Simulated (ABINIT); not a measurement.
# SnS (Aem2): G0W0 with ABINIT, start to end, part 3 of 3

Aim: the G0W0 gap of SnS (Aem2) on LDA, step by step.

ABINIT 10.8.3; LDA and many-body steps on it, plane waves. Known limits of the many-body steps: not at the basis limit; exchange with frozen shells missing; no spin-orbit coupling; coarse k mesh.

So far. Step 3 (Bands along the symmetry lines): The gap is 1.476 eV, as in the run before at this level. Step 4 (Empty states on the mesh, 1×2×2 mesh, 121 bands): On this mesh the gap is 1.600 eV. The earlier step found 1.476 eV, so this mesh misses an edge.

### Step 5. Screening, 1×2×2 mesh, 111 bands, screening to 98 eV

The RPA dielectric matrix is built and inverted for each q.

This step: RPA screening on LDA, plane waves, norm-conserving pseudopotentials.

run.abi reads:

```
acell 3*1.0 Angstrom
rprim 
  11.015137520000 0.000000000000 0.000000000000
  0.000000000000 2.891298841000 2.939976987200
  0.000000000000 -2.891298841000 2.939976987200
ntypat 2
znucl 50 16
natom 4
typat 1 1 2 2
xred 
  0.133134640000 0.237316220000 0.737316220000
  0.866865360000 0.737316220000 0.237316220000
  0.097744020000 0.786683780000 0.286683780000
  0.902255980000 0.286683780000 0.786683780000
pp_dirpath "pseudos"
pseudos "Sn.upf, S.upf"
ecut 32
ngkpt 1 2 2
nshiftk 1
shiftk 0 0 0
kptopt 1
chksymbreak 0
istwfk *1
occopt 1
irdwfk 1
optdriver 3
nband 111
ecuteps 3.6
inclvkb 2
awtr 1
symchi 1
indata_prefix "in"
outdata_prefix "out"
tmpdata_prefix "tmp"
```

Launch:

```sh
$ OMP_NUM_THREADS=1 mpirun -n 4 abinit run.abi > log
```

Numbers of over 12 decimals in the logs are rounded to 6 here.

Log:

```text
.Version 10.8.3 of ABINIT. v10.8.2 released Aug 2026.

 Symmetries : space group Ab m 2 (# 39); Bravais oC (1-face-center ortho.)
[... echo of the input left out ...]
== DATASET  1 ==================================================================
-   mpi_nproc: 4, omp_nthreads: 1 (-1 if OMP is not activated)

--- !DatasetInfo
iteration_state: {dtset: 1, }
dimensions: {natom: 4, nkpt: 3, mband: 111, nsppol: 1, nspinor: 1, nspden: 1, mpw: 10944, }
cutoff_energies: {ecut:  32.0, pawecutdg:  -1.0, }
electrons: {nelect:   4.00000000E+01, charge:   0.00000000E+00, occopt:   1.00000000E+00, tsmear:   1.00000000E-02, }

 SCREENING: Calculation of the susceptibility and dielectric matrices

 Based on a program developped by R.W. Godby, V. Olevano, G. Onida, and L. Reining.
 Incorporated in ABINIT by V. Olevano, G.-M. Rignanese, and M. Torrent.
.Using double precision arithmetic ; gwpc =  8

[... cell and pseudopotentials left out ...]
--------------------------------------------------------------------------------

 ==== K-mesh for the wavefunctions ====
 Number of points in the irreducible wedge :     3
[... list of points left out ...]
 Together with  4 symmetry operations and time-reversal symmetry
 yields     4 points in the full Brillouin Zone.

 ==== Q-mesh for the screening function ====
 Number of points in the irreducible wedge :     3
[... list of points left out ...]
 Together with  4 symmetry operations and time-reversal symmetry
 yields     4 points in the full Brillouin Zone.

 setmesh: FFT mesh size selected  =    75x   30x   30
          total number of points  =        67500

 vcoul_init : cutoff-mode = AUXILIARY_FUNCTION
 q-points for optical limit:   1
     1)      0.000010    0.000020    0.000030

- screening: taking advantage of time-reversal symmetry
- Maximum band index for partially occupied states nbvw = 20
- Remaining bands to be divided among processors   nbcw = 91
- Number of bands treated by each node ~22

 Number of electrons calculated from density =   40.0000; Expected =   40.0000
 average of density, n =  0.031652
 r_s =    1.9611
 omega_plasma =   17.1616 [eV]

 calculating chi0 at frequencies [eV] :
  1    0.000000E+00    0.000000E+00
  2    0.000000E+00    1.716164E+01

--------------------------------------------------------------------------------
  q-point number  1        q = ( 0.000000, 0.000000, 0.000000) [r.l.u.]
--------------------------------------------------------------------------------
[... chi0 elements left out ...]
 For q-point:  0.000010 0.000020 0.000030
  dielectric constant =   6.6223
  dielectric constant without local fields =   7.7550

  Average fulfillment of the sum rule on Im[epsilon] for q-point    1 :     58.66  [%]
[... wings left out ...]
  q-point number  2        q = ( 0.000000, 0.500000, 0.000000) [r.l.u.]
--------------------------------------------------------------------------------
[... chi0 elements left out ...]
  Average fulfillment of the sum rule on Im[epsilon] for q-point    2 :     57.28  [%]

 [... 1 further q-points ...]
```

Run time: 20 s. Hardware: 4 MPI ranks of Intel Xeon Platinum 8488C (Sapphire Rapids), shared host; peak memory 1.1 GiB; 80 s of CPU time.

This step gave:

```
ε∞ with local fields, on this mesh, along the program's q direction : 6.622
the same without local fields                                       : 7.755
plasma frequency                                                    : 17.16 eV
plane waves in the screening matrix                                 : 421
```

Local fields lower ε∞ by 15 %. On a Γ-centred mesh this coarse the value itself is usually too large, while a short band sum pulls it down.

### Step 6. Self-energy, 1×2×2 mesh, 111 bands, screening to 98 eV

The self-energy is evaluated for the states that the input lists, and the levels follow from it, in one-shot runs by the linearised quasiparticle equation.

This step: G0W0 on LDA, plane waves, norm-conserving pseudopotentials.

run.abi, as its differences from that of step 5:

```diff
@@ -25,8 +25,15 @@
 irdwfk 1
-optdriver 3
+optdriver 4
 nband 111
+gwcalctyp 0
+ecutsigx 32
+symsigma 1
+nkptgw 1
+kptgw 
+  0.0000000000 0.0000000000 0.0000000000
+bdgw 
+  19 22
 ecuteps 3.6
-inclvkb 2
-awtr 1
-symchi 1
+irdscr 1
+ppmodel 1
 indata_prefix "in"
```

Log:

```text
.Version 10.8.3 of ABINIT. v10.8.2 released Aug 2026.

 Symmetries : space group Ab m 2 (# 39); Bravais oC (1-face-center ortho.)
[... echo of the input left out ...]
== DATASET  1 ==================================================================
-   mpi_nproc: 4, omp_nthreads: 1 (-1 if OMP is not activated)

--- !DatasetInfo
iteration_state: {dtset: 1, }
dimensions: {natom: 4, nkpt: 3, mband: 111, nsppol: 1, nspinor: 1, nspden: 1, mpw: 10944, }
cutoff_energies: {ecut:  32.0, pawecutdg:  -1.0, }
electrons: {nelect:   4.00000000E+01, charge:   0.00000000E+00, occopt:   1.00000000E+00, tsmear:   1.00000000E-02, }

 SIGMA: Calculation of the GW corrections

 Based on a program developped by R.W. Godby, V. Olevano, G. Onida, and L. Reining.
 Incorporated in ABINIT by V. Olevano, G.-M. Rignanese, and M. Torrent.
.Using double precision arithmetic ; gwpc =  8

[... cell and pseudopotentials left out ...]
--------------------------------------------------------------------------------

 ==== K-mesh for the wavefunctions ====
 Number of points in the irreducible wedge :     3
[... list of points left out ...]
 Together with  4 symmetry operations and time-reversal symmetry
 yields     4 points in the full Brillouin Zone.

 ==== Q-mesh for screening function ====
 Number of points in the irreducible wedge :     3
[... list of points left out ...]
 Together with  4 symmetry operations and time-reversal symmetry
 yields     4 points in the full Brillouin Zone.

 vcoul_init : cutoff-mode = AUXILIARY_FUNCTION
 q-points for optical limit:   1
     1)      0.000010    0.000020    0.000030
 setmesh: FFT mesh size selected  =   108x   40x   40
          total number of points  =       172800

 Number of electrons calculated from density =   40.0000; Expected =   40.0000
 average of density, n =  0.031652
 r_s =    1.9611
 omega_plasma =   17.1616 [eV]

 === KS Band Gaps ===
  >>>> For spin  1
   Minimum direct gap =   1.6004 [eV], located at k-point      :   0.0000  0.0000  0.0000
   Fundamental gap    =   1.6004 [eV], Top of valence bands at :   0.0000  0.0000  0.0000
                                       Bottom of conduction at :   0.0000  0.0000  0.0000
 SIGMA fundamental parameters:
 PLASMON POLE MODEL  1
 number of plane-waves for SigmaX                10875
 number of plane-waves for SigmaC and W            421
 number of plane-waves for wavefunctions         10875
 number of bands                                   111
 number of independent spin polarizations            1
 number of spinorial components                      1
 number of k-points in IBZ                           3
 number of q-points in IBZ                           3
 number of symmetry operations                       4
 number of k-points in BZ                            4
 number of q-points in BZ                            4
 number of frequencies for dSigma/dE                 9
 frequency step for dSigma/dE [eV]                0.25
 number of omega for Sigma on real axis              0
 max omega for Sigma on real axis  [eV]           0.00
 zcut for avoiding poles [eV]                     0.10

 EPSILON^-1 parameters (SCR file):
 dimension of the eps^-1 matrix on file            421
 dimension of the eps^-1 matrix used               421
 number of plane-waves for wavefunctions         10875
 number of bands                                   111
 number of q-points in IBZ                           3
 number of frequencies                               2
 number of real frequencies                          1
 number of imag frequencies                          1

 matrix elements of self-energy operator (all in [eV])

 Perturbative Calculation

--- !SelfEnergy_ee
iteration_state: {dtset: 1, }
kpoint     : [   0.000,    0.000,    0.000, ]
spin       : 1
KS_gap     :    1.600
QP_gap     :    2.389
Delta_QP_KS:    0.789
data: !SigmaeeData |
     Band     E0 <VxcDFT>   SigX SigC(E0)      Z dSigC/dE  Sig(E)    E-E0       E
       19  -1.663 -12.441 -15.705   2.786   0.729  -0.373 -12.789  -0.348  -2.012
       20  -0.040 -12.735 -15.302   2.020   0.743  -0.346 -13.141  -0.406  -0.446
       21   1.560  -8.651  -5.204  -2.957   0.780  -0.282  -8.268   0.383   1.943
       22   3.375  -9.594  -4.968  -3.636   0.771  -0.298  -8.831   0.763   4.138

== END DATASET(S) ==============================================================
================================================================================

 -outvars: echo values of variables after computation  --------
           etotal      0.0000000000E+00
            nband         111
             nkpt           3
          spgroup          39
 [... the other variables as echoed above ...]

 Calculation completed.
```

Run time: 6 s. Hardware: 4 MPI ranks; peak memory 0.59 GiB.

This step gave:

```
G0W0 gap on the points computed              : 2.389 eV
starting gap on the mesh                     : 1.600 eV
k of the valence top                         : 0, 0, 0
k of the conduction bottom                   : 0, 0, 0
Z at the valence top                         : 0.743
Z at the conduction bottom                   : 0.78
least direct G0W0 gap on the computed points : 2.389 eV
```

The gap on the mesh goes from 1.60 eV to 2.39 eV, a correction of +0.79 eV. The start differs from the 1.48 eV found before because the two sample other k points.

Limits: finite bands, cutoff and mesh; exchange with frozen shells missing; no spin-orbit coupling; coarse k mesh. v1 is the top filled band, c1 the lowest empty one. Levels before and after the correction, in eV, zero at the valence-band top of each column:

|  | conduction bottom | valence top |
| --- | --- | --- |
| Kohn-Sham | 1.60 | 0.00 |
| G0W0 | 2.39 | 0.00 |

|  | level | energy (eV) |
| --- | --- | --- |
| Kohn-Sham | Γ v2 | -1.623 |
| Kohn-Sham | Γ v1 | 0.000 |
| Kohn-Sham | Γ c1 | 1.600 |
| Kohn-Sham | Γ c2 | 3.415 |
| G0W0 | Γ v2 | -1.566 |
| G0W0 | Γ v1 | 0.000 |
| G0W0 | Γ c1 | 2.389 |
| G0W0 | Γ c2 | 4.584 |

### Step 7. Where the time went

Times are wall times on 4 MPI ranks of Intel Xeon Platinum 8488C (Sapphire Rapids), shared host, good to a factor of about two.

| step | time | share | memory (GiB) |
| --- | --- | --- | --- |
| ground state | 1.9 min | 37 % | 0.54 |
| bands along the symmetry lines | 2 min | 38 % | 0.77 |
| empty states on the mesh | 51 s | 16 % | 0.44 |
| screening | 20 s | 7 % | 1.1 |
| self-energy | 6 s | 2 % | 0.59 |

### Step 8. Summary of results

| Quantity | Value |
| --- | --- |
| LDA gap | 1.48 eV, indirect (only 5 meV under the direct gap) |
| G0W0 gap on the mesh | 2.39 eV |
| G0W0 gap over the zone (rigid shift) | 2.26 eV |
| GW settings | 1×2×2 mesh, 111 bands, screening to 98 eV, Godby-Needs plasmon pole |
| known limits | not at the basis limit; exchange with frozen shells missing; no spin-orbit coupling; coarse k mesh |

In words: G0W0 moves the gap on the mesh from 1.60 eV to 2.39 eV (+0.79 eV), with Z of 0.74 and 0.78 at the edges. The mesh misses the band edges by 0.12 eV in all; a rigid shift gives 2.26 eV for the zone. Local fields lower the RPA ε∞ on this mesh from 7.75 to 6.62; a Γ-centred mesh this coarse tends to raise both, most where the direct gap is narrow, while a short band sum lowers them. Only 1 of the mesh's irreducible points was corrected, so a valley elsewhere could overtake. Bands and cutoff are finite, so the gap is not at the basis limit. The miss can reach some tenths of an eV and take either sign; the mesh is an error of its own. In the G0W0 run levels were corrected at 1 k point alone, so a gap called «on the mesh» is the least over those, and an edge elsewhere would be missed. A denser mesh or path gives a starting gap of 1.48 eV: the GW mesh misses a band edge, so its gaps are not the fundamental one. The 1×2×2 mesh is coarse for this cell, which bears on the long-range parts of exchange and screening. The norm-conserving file of at least one element keeps a d shell over frozen s and p shells of the same row. Exchange with those shells is missing from the self-energy, an error of 0.3 to 0.9 eV in cases checked, whose sign depends on which edge lies on those atoms. The many-body steps are scalar-relativistic: spin-orbit coupling is not in them.

[Paths, hosts, dates, memory and timing lines, banners, echoed tables and standing remarks are left out of the program output.]

[Logs are printed without paths, hosts, clocks, repeated set-up lines and the standing remarks that a program may print on its own settings, such as how far it seeks lower states.]

[Runs of the session that timed out or met a known fault of the program may be left out.]

[Hosts, paths, dates, database ids (printed as entryN), source tags and the programs' standing remarks are cut or masked in the printed files.]

[G0W0 gaps are taken among the corrected bands and points alone; a level outside them can change the order at an edge.]

[Where the unnamed code stands beside ABINIT at settings called matched, ABINIT's density can come from a denser mesh and the files from another edition; pairs whose starting gaps differed by over 0.03 eV were left out, so agreement reads better than it is.]
